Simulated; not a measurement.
# ZnS (F-43m) under uniaxial strain along [110], part 2 of 3

Aim: how do the optical modes of ZnS (F-43m) shift and split under this strain?

DFT PBE, scalar-relativistic, plane waves, PAW; PAW set soft_1.

So far. Step 3 (Tight relaxation): The forces vanish by symmetry and the pressure is 0.000 GPa, within the tolerances set. The cell now holds 20.16 Å³/atom.

The database entry behind the starting cell differs from later determinations by our own check (about 0.1 % short), so it need not match the best structure at ambient conditions.

## Step 4: Zone-centre response at rest

The modes at rest are the reference of the series, and the response to a field gives the dielectric tensor and the Born charges.

Input file input.yaml:

```yaml
crystal:
  lattice:
    - [0.0, 2.7218308553, 2.7218308553]
    - [2.7218308553, 0.0, 2.7218308553]
    - [2.7218308553, 2.7218308553, 0.0]
  atoms:
    - { symbol: S, position: [0.0, 0.0, 0.0] }
    - { symbol: Zn, position: [0.75, 0.75, 0.75] }
kpoints:
  mp_grid: { grid: [12, 12, 12] }
hamiltonian:
  xc: pbe
  pseudopotentials: { kind: paw, paw: { folder: soft_1 } }
scf:
  occupations: { method: fixed }
output:
  eigenvalues: true
phonons:
  method: dfpt
  dielectric: true
  rigid_motions: translations
```

Started as:

```sh
$ dft run input.yaml --threads 4 --pin off --max-ram 10240MiB --backend cpu --events-out ev --progress --plain --runs-dir out
```

Numbers of over 12 decimals in the logs are rounded to 6 here.

What it wrote:

```text
[...]
Crystal: 2 atoms, lattice volume = 40.329 Å³
Basis set: ecut = 420 eV, 749 PW (Γ), exchange–correlation on 54×54×54 points (8 copies of the dense FFT grid, shifted against one another)
Bands: 13, of which v1, the nominal top of the filled ones, is band 9 counted from 1 (8 counted from 0)
Symmetry: 24 space group operations
k-points: 280 of 1728 (irreducible under 4 space group operations, time reversal used)
[...]
SCF iter   1: F=—  HF=-4222.829569 eV  |F-HF|=—  |Δ(HF+E_count)|=         —  Δρ=4.12e-2  dr2=4.13e-1  ethr=3.10e-3  ⟨swp⟩=5.1  Hψ=21702  notcnv=0  defer=533
[...]
SCF iter   9: F=-4222.736156 eV  HF=-4222.736156 eV  |F-HF|=4.09e-11  |Δ(HF+E_count)|=  1.26e-10  Δρ=3.05e-7  dr2=1.62e-11  ethr=1.00e-12  ⟨swp⟩=9.1  Hψ=27350  notcnv=0
SCF 1 converged in 9 iterations: F = -4222.736156 eV  dr2 = 1.62e-11
[...]
NSCF: frozen V_eff on 1 k-points
DFPT response loops at Γ: preconditioner auto → none (the input reference at scf.mixing.eps_inf says where Resta's filter doesn't serve); β = 0.50; Broyden in place of MSR1
── the response to a field inside a basis, on 12×12×12 k-points: an SCF that follows is theirs, and a resumed run solves both again ──
Bands: 10, of which v1, the nominal top of the filled ones, is band 9 counted from 1 (8 counted from 0)
k-points: 182 of 1728 (irreducible under 6 space group operations, time reversal used)
[...]
Eigensolver: Dense (182 Hₖ)
SCF iter   1: F=—  HF=-4222.736507 eV  |F-HF|=—  |Δ(HF+E_count)|=         —  Δρ=3.53e-4  dr2=1.83e-5  ethr=1.00e-1
[...]
SCF iter   4: F=-4222.736502 eV  HF=-4222.736502 eV  |F-HF|=1.80e-8  |Δ(HF+E_count)|=   1.57e-5  Δρ=1.67e-5  dr2=5.74e-8  ethr=1.02e-7
SCF 1 converged in 4 iterations: F = -4222.736502 eV  dr2 = 5.74e-8
[...]
SCF converged after 9 iterations
Free energy (F): -4222.736156 eV
[...]
Internal energy: -4222.736156 eV  (E = F + TS)
E sigma→0 (E₀):  -4222.736156 eV
Fermi energy:    5.489457 eV
[...]
--- Band table (eV; the first three rows and the last of 280) ---
  k-point 0: bands = [... 5 lower, -0.2908, 5.4895, 5.4895, 5.4895, 7.5005, 11.8735, 11.8735, 11.8735]
  k-point 1: bands = [... 5 lower, -0.2918, 4.9065, 5.4234, 5.4234, 7.9693, 11.7937, 11.9908, 11.9908]
  k-point 2: bands = [... 5 lower, -0.2926, 3.8315, 5.2528, 5.2528, 8.6176, 11.8292, 12.2621, 12.2621]
  k-point 279: bands = [... 5 lower, 0.0878, 1.0030, 2.8453, 2.8605, 11.1864, 11.4080, 13.2933, 13.6945]
--- Phonons (Γ-DFPT): 2 representative perturbations + reference, on 280 of 1728 k-points (Σ response iterations 6) ---
  k mesh reduced under 4 symmetry operations, with k and −k counted as one. Each operation leaves every solved perturbation unchanged. A smaller set is not considered because the run solves the response to a homogeneous field
  ASR residual: 2.456e-4 → 0.000e0 eV/Å²; symmetrization residual: 5.238e-6 eV/Å²
  ASR residual per site (eV/Å²): 3.98e-5 2.46e-4
  Γ frequencies (cm⁻¹): 0.00 0.00 0.00 260.14 260.14 260.14
  ε∞ (high-frequency dielectric tensor):
        5.935830     0.000000     0.000000
        0.000000     5.935830     0.000000
        0.000000     0.000000     5.935830
  ε⁰ (static dielectric tensor: ions relaxed, cell fixed):
        9.347280    -0.000000     0.000000
       -0.000000     9.347280     0.000000
        0.000000     0.000000     9.347280
  ε⁰ − ε∞ (ionic part):
        3.411450    -0.000000    -0.000000
       -0.000000     3.411450     0.000000
       -0.000000     0.000000     3.411450
  softest optical mode at Γ: 260.14 cm⁻¹; the repairs (sum rule, projections) moved no ω² at Γ by more than (1.13 cm⁻¹)²
  Born effective charges Z* (e; rows j = field, columns β = displacement):
    site 0:
        -2.01751    0.00000    0.00000
         0.00000   -2.01751   -0.00000
         0.00000   -0.00000   -2.01751
    site 1:
         2.01751   -0.00000   -0.00000
        -0.00000    2.01751    0.00000
        -0.00000    0.00000    2.01751
  Z* charge neutrality: 4.023e-4 e pre-enforcement
  solved inside a basis spanned on kpoints, on 12×12×12 k-points, its susceptibility summed on 16×16×16: ε∞ is read to err by 1.5e-2, Z* by 1.3e-2 e (field_mesh: kpoints solves on kpoints); Z* is corrected for what the basis lacks
  optical modes at Γ without the LO–TO term, one row a degenerate level:
      ω (cm⁻¹)  modes    IR ((D/Å)²/amu)
        260.14      3            13.0961
  optical modes at Γ + LO–TO along q̂ = [1.0000, 0.0000, 0.0000]:
      ω (cm⁻¹)  modes    IR ((D/Å)²/amu)
        260.14      2             8.7307
        326.45      1             4.3654
  optical modes at Γ + LO–TO along q̂ = [0.0000, 1.0000, 0.0000]:
      ω (cm⁻¹)  modes    IR ((D/Å)²/amu)
        260.14      2             8.7307
        326.45      1             4.3654
  optical modes at Γ + LO–TO along q̂ = [0.0000, 0.0000, 1.0000]:
      ω (cm⁻¹)  modes    IR ((D/Å)²/amu)
        260.14      2             8.7307
        326.45      1             4.3654
```

Wall time 34 s (4 threads of Intel Xeon Platinum 8259CL at 2.50GHz (Skylake/Cascade Lake), shared host); peak memory 0.84 GiB; 2.1 min of CPU time.

The column dr2 measures how far the density is from self-consistency, as an energy; F and HF (Harris–Foulkes) agree once it is small.

Numbers from this step:

```
sum-rule residual before enforcement                    : 2.46e-4 eV/Å²
miss of the charge sum rule                             : 4.02e-4 e
estimated error of the dielectric tensor                : 0.01519
estimated error of the Born charges                     : 0.01263 e
point group                                             : -43m
highest optical mode at the zone centre (no LO-TO term) : 260.1 cm⁻¹
lowest optical zone-centre mode                         : 260.1 cm⁻¹
mean high-frequency dielectric constant                 : 5.936
largest Born charge (third of the trace)                : -2.018 e
mean static dielectric constant                         : 9.347
top of the zone-centre spectrum with the field          : 326.4 cm⁻¹
```

Without the LO-TO term. Patterns of degenerate modes are one choice out of their space. The modes at Γ (shares of kinetic energy by element, %):

```
mode  frequency (cm⁻¹)  symmetry  S %  Zn %
   1               0.0  acoustic   33    67
   2               0.0  acoustic   33    67
   3               0.0  acoustic   33    67
   4             260.1        T2   67    33
   5             260.1        T2   67    33
   6             260.1        T2   67    33
```

Displacements in mode 5 (260.1 cm⁻¹), the largest set to 1:
```
S1   0.00  1.00  0.08
Zn2  0.00 -0.49 -0.04
```

Optical modes at the zone centre, without and with the macroscopic field of the longitudinal modes; each column is sorted by frequency, so a row need not hold one and the same mode. Modes with and without the field, by row:

```
rank among optical modes  no field (cm⁻¹)  q along (1, 0, 0) (cm⁻¹)
                       1            260.1                     260.1
                       2            260.1                     260.1
                       3            260.1                     326.4
```

Born charge (rows field, columns displacement) (e), principal values of the symmetric part by kind of site:

```
atom  atoms with these values    low  middle   high   mean
  S1                        1  -2.02   -2.02  -2.02  -2.02
 Zn2                        1   2.02    2.02   2.02   2.02
```

In full for S1:

```
-2.02  0.00  0.00
 0.00 -2.02  0.00
 0.00  0.00 -2.02
```

High-frequency dielectric tensor:

```
5.94 0.00 0.00
0.00 5.94 0.00
0.00 0.00 5.94
```

Static dielectric tensor (ions relaxed, fixed cell):

```
9.35 0.00 0.00
0.00 9.35 0.00
0.00 0.00 9.35
```

Transverse modes. Infrared lines, with heights relative to the strongest:

```
position (cm⁻¹)  label  relative intensity
            260     T2                 100
```

Before it was imposed, the acoustic sum rule was missed by 2.5e-4 eV/Å² and the charge sum rule by 4.0e-4 e. Small misses are needed for a sound result but don't prove that mesh and cutoff are converged. The lowest optical mode is real, 260 cm⁻¹.

## Step 5: A member of the series: uniaxial strain of +4 % along [110]

The cell takes a uniaxial strain of +4 % along [110]. The strained length and the angles are held, while the rest of the cell and the atoms relax.

input.yaml, the sections that differ from step 4:

```yaml
crystal:
  lattice:
    - [0.0532235636, 2.777480526, 2.6728321015]
    - [2.777480526, 0.0532235636, 2.6728321015]
    - [2.8307040897, 2.8307040897, 0.0]
  atoms:
    - { symbol: S, position: [-0.0023201871, -0.0023201871, 0.0023201871] }
    - { symbol: Zn, position: [0.7523201871, 0.7523201871, 0.7476798129] }
  conventional_axes: [[0, 0, 1], [1, -1, 0], [1, 1, -1]]
output:
  forces: true
  stress: true
  eigenvalues: true
relax:
  adjacent_minimum: "off"
  f_tol: 0.001
  max_steps: 60
  cell: { stress_tol: 0.01, fix: [a, angles] }
# kpoints, hamiltonian, scf: as in step 4
# phonons: removed
```

What it wrote:

```text
[...]
Crystal: 2 atoms, lattice volume = 41.223 Å³
Basis set: ecut = 420 eV, 805 PW (Γ), exchange–correlation on 54×54×54 points (8 copies of the dense FFT grid, shifted against one another)
Bands: 13, of which v1, the nominal top of the filled ones, is band 9 counted from 1 (8 counted from 0)
Symmetry: 4 space group operations
[...]
k-points: 280 of 1728 (time reversal used)
[...]
--- Relaxed structure (4 steps of the walk, 4 accepted, 1 SCFs on fresh bases) ---
[...]
cell:  # Å, volume = 40.9819 Å³
    - [0.052695, 2.778010, 2.656137]
    - [2.778010, 0.052695, 2.656137]
    - [2.8307040897, 2.8307040897, 5.295344610990509e-11]
  atoms:
    - { symbol: S, position: [-0.00302323, -0.00302323, 0.00302323] }
    - { symbol: Zn, position: [0.753023, 0.753023, 0.746977] }
[key lines of the parts left out:]
SCF converged after 7 iterations
Free energy (F): -4222.719084 eV
Fermi energy:    5.368537 eV
P = ⅓ Tr σ = -1.1187 GPa (-11.187 kbar)
```

It took 20 s on 4 threads; peak memory 0.54 GiB; 78 s of CPU time.

Step by step:

```
step  energy less that of the first step (eV)  largest force component (eV/Å)  pressure (GPa)  volume (Å³)
   1                                   0.0000                          0.0337           -1.46        41.22
   2                                  -0.0004                          0.0230           -1.25        41.08
   3                                  -0.0006                          0.0027           -1.11        40.98
   4                                  -0.0006                          0.0000           -1.12        40.98
  5*                                  -0.0005                          0.0000           -1.12        40.98
```

Relaxation steps marked * repeat the geometry before them on a plane-wave basis chosen anew for their cell, so energy and pressure can jump there.

Forces are held to the 4 operations that the run works with; a distortion that breaks them can't arise in this run.

```
conventional cell, symmetrised  before  after  change
                         a (Å)   3.853  3.854  +0.0 %
                         b (Å)   4.003  4.003  +0.0 %
                         c (Å)   5.346  5.312  -0.6 %
              volume (Å³/atom)   20.61  20.49  -0.6 %
```

Final coordinates:

```xyz
2
Lattice="0.0527 2.7780 2.6561 2.7780 0.0527 2.6561 2.8307 2.8307 0.0000" Properties=species:S:1:pos:R:3 pbc="T T T"
S     0.0000    0.0000   -0.0161
Zn    4.2461    4.2461    4.0003
```

Numbers from this step:

```
pressure          : -1.119 GPa
gap on the k-mesh : 1.837 eV
volume per atom   : 20.49 Å³
```

The largest force component left is 0.032 meV/Å.

## Step 6: Zone-centre modes of the member: uniaxial strain of +4 % along [110]

The zone-centre modes follow for uniaxial strain of +4 % along [110].

input.yaml, the sections that differ from step 5:

```yaml
crystal:
  lattice:
    - [0.0526945231, 2.7780095665, 2.6561374851]
    - [2.7780095665, 0.0526945231, 2.6561374851]
    - [2.8307040897, 2.8307040897, 1.0e-10]
  atoms:
    - { symbol: S, position: [-0.0030232311, -0.0030232311, 0.0030232311] }
    - { symbol: Zn, position: [0.7530232311, 0.7530232311, 0.7469767689] }
output:
  eigenvalues: true
phonons:
  method: dfpt
# kpoints, hamiltonian, scf: as in step 5
# relax: removed
```

What it wrote:

```text
zone centre: on kpoints.mp_grid the ground state, and the responses unless they are solved on pairs of k-points, stand on 476 of the mesh's 1728 k-points, reduced under 2 symmetry operations, with k and −k counted as one. Each operation leaves every solved displacement unchanged or reverses it
[...]
Crystal: 2 atoms, lattice volume = 40.982 Å³
Basis set: ecut = 420 eV, 797 PW (Γ), exchange–correlation on 54×54×54 points (8 copies of the dense FFT grid, shifted against one another)
Bands: 13, of which v1, the nominal top of the filled ones, is band 9 counted from 1 (8 counted from 0)
Symmetry: 4 space group operations
k-points: 476 of 1728 (irreducible under 2 space group operations, time reversal used)
[...]
SCF iter   1: F=—  HF=-4222.813617 eV  |F-HF|=—  |Δ(HF+E_count)|=         —  Δρ=4.13e-2  dr2=4.17e-1  ethr=3.10e-3  ⟨swp⟩=5.1  Hψ=36930  notcnv=0  defer=930
[...]
SCF iter   9: F=-4222.719084 eV  HF=-4222.719084 eV  |F-HF|=3.09e-11  |Δ(HF+E_count)|=  3.38e-10  Δρ=2.93e-7  dr2=2.74e-11  ethr=1.00e-12  ⟨swp⟩=8.1  Hψ=51384  notcnv=0
SCF 1 converged in 9 iterations: F = -4222.719084 eV  dr2 = 2.74e-11
[...]
SCF converged after 9 iterations
Free energy (F): -4222.719084 eV
[...]
Internal energy: -4222.719084 eV  (E = F + TS)
E sigma→0 (E₀):  -4222.719084 eV
Fermi energy:    5.368533 eV
[...]
--- Band table (eV; the first three rows and the last of 476) ---
  k-point 0: bands = [... 5 lower, -0.4503, 5.1603, 5.3246, 5.3685, 7.2058, 11.4802, 11.7166, 11.9289]
  k-point 1: bands = [... 5 lower, -0.4517, 4.6302, 5.2588, 5.2595, 7.6893, 11.4690, 11.7812, 12.0265]
  k-point 2: bands = [... 5 lower, -0.4545, 3.5743, 5.0879, 5.1104, 8.3788, 11.4908, 12.0914, 12.2340]
  k-point 475: bands = [... 5 lower, -0.2083, 1.0515, 2.8829, 3.2448, 8.4965, 9.2251, 16.2894, 16.9021]
[...]
ASR residual: 5.907e-5 → 0.000e0 eV/Å²; symmetrization residual: 6.308e-6 eV/Å²
  ASR residual per site (eV/Å²): 5.82e-5 5.91e-5
  Γ frequencies (cm⁻¹): 0.00 0.00 0.00 243.78 249.95 260.70
  non-analytic LO–TO correction: not included (Born effective charges unavailable; polar crystals: no LO–TO splitting at Γ)
```

It took 30 s on 4 threads; peak memory 1 GiB; 1.8 min of CPU time.

This step gave:

- sum-rule residual before enforcement: 5.91e-5 eV/Å²
- point group: mm2
- highest optical mode at the zone centre (no LO-TO term): 260.7 cm⁻¹
- lowest optical zone-centre mode: 243.8 cm⁻¹

Without the LO-TO term. Patterns of degenerate modes are one choice out of their space. Modes at Γ, with each element's share of the kinetic energy:

```
mode  frequency (cm⁻¹)  symmetry  S %  Zn %
   1               0.0  acoustic   33    67
   2               0.0  acoustic   33    67
   3               0.0  acoustic   33    67
   4             243.8        B2   67    33
   5             249.9        A1   67    33
   6             260.7        B1   67    33
```

Displacements in mode 4 (243.8 cm⁻¹), the largest set to 1:
```
S1   1.00  1.00  0.00
Zn2 -0.49 -0.49  0.00
```

Displacements in mode 5 (249.9 cm⁻¹), the largest set to 1:
```
S1   0.00  0.00  1.00
Zn2  0.00  0.00 -0.49
```

Without the LO-TO term the lowest optical mode is real, 244 cm⁻¹, and the highest lies at 260.7 cm⁻¹.

## Step 7: A member of the series: uniaxial strain of -4 % along [110]

The cell takes a uniaxial strain of -4 % along [110]. The strained length and the angles are held, while the rest of the cell and the atoms relax.

input.yaml, the sections that differ from step 6:

```yaml
crystal:
  lattice:
    - [-0.053927723, 2.6668853441, 2.7688877196]
    - [2.6668853441, -0.053927723, 2.7688877196]
    - [2.612957621, 2.612957621, 0.0]
  atoms:
    - { symbol: S, position: [0.0026195723, 0.0026195723, -0.0026195723] }
    - { symbol: Zn, position: [0.7473804277, 0.7473804277, 0.7526195723] }
  conventional_axes: [[0, 0, 1], [1, -1, 0], [1, 1, -1]]
output:
  forces: true
  stress: true
  eigenvalues: true
relax:
  adjacent_minimum: "off"
  f_tol: 0.001
  max_steps: 60
  cell: { stress_tol: 0.01, fix: [a, angles] }
# kpoints, hamiltonian, scf: as in step 6
# phonons: removed
```

What it wrote:

```text
[...]
Crystal: 2 atoms, lattice volume = 39.370 Å³
Basis set: ecut = 420 eV, 769 PW (Γ), exchange–correlation on 54×54×50 points (8 copies of the dense FFT grid, shifted against one another)
Bands: 13, of which v1, the nominal top of the filled ones, is band 9 counted from 1 (8 counted from 0)
Symmetry: 4 space group operations
[...]
k-points: 280 of 1728 (time reversal used)
[...]
--- Relaxed structure (4 steps of the walk, 4 accepted, 1 SCFs on fresh bases) ---
[...]
cell:  # Å, volume = 39.5851 Å³
    - [-0.053860, 2.666818, 2.784145]
    - [2.666818, -0.053860, 2.784145]
    - [2.612957621, 2.612957621, -4.7184427676656096e-11]
  atoms:
    - { symbol: S, position: [0.00353692, 0.00353692, -0.00353692] }
    - { symbol: Zn, position: [0.746463, 0.746463, 0.753537] }
[key lines of the parts left out:]
SCF converged after 7 iterations
Free energy (F): -4222.716884 eV
Fermi energy:    5.898415 eV
P = ⅓ Tr σ = 1.2840 GPa (12.840 kbar)
```

Run time: 20 s. Hardware: 4 threads; peak memory 0.53 GiB.

Step by step:

```
step  energy less that of the first step (eV)  largest force component (eV/Å)  pressure (GPa)  volume (Å³)
   1                                   0.0000                          0.0656            1.74        39.37
   2                                  -0.0005                          0.0448            1.49        39.49
   3                                  -0.0007                          0.0017            1.29        39.58
   4                                  -0.0007                          0.0002            1.28        39.59
  5*                                  -0.0008                          0.0002            1.28        39.59
```

Relaxation steps marked * repeat the geometry before them on a plane-wave basis chosen anew for their cell, so energy and pressure can jump there.

Forces are held to the 4 operations that the run works with; a distortion that breaks them can't arise in this run.

```
conventional cell, symmetrised  before  after  change
                         a (Å)   3.695  3.695  -0.0 %
                         b (Å)   3.848  3.848  -0.0 %
                         c (Å)   5.538  5.568  +0.6 %
              volume (Å³/atom)   19.69  19.79  +0.5 %
```

The relaxed structure:

```
S Zn
1.0
    -0.05386    2.66682    2.78414
     2.66682   -0.05386    2.78414
     2.61296    2.61296    0.00000
S Zn
1 1
Direct
  0.00354 0.00354 0.99646
  0.74646 0.74646 0.75354
```

Numbers from this step:

```
pressure          : 1.284 GPa
gap on the k-mesh : 1.886 eV
volume per atom   : 19.79 Å³
```

The largest force component left is 0.18 meV/Å.

[end of part 2 of 3]

[Logs are printed without paths, hosts, clocks, repeated set-up lines and the standing remarks that a program may print on its own settings, such as how far it seeks lower states.]

[Hosts, paths, dates, database ids (printed as entryN), source tags and the programs' standing remarks are cut or masked in the printed files.]
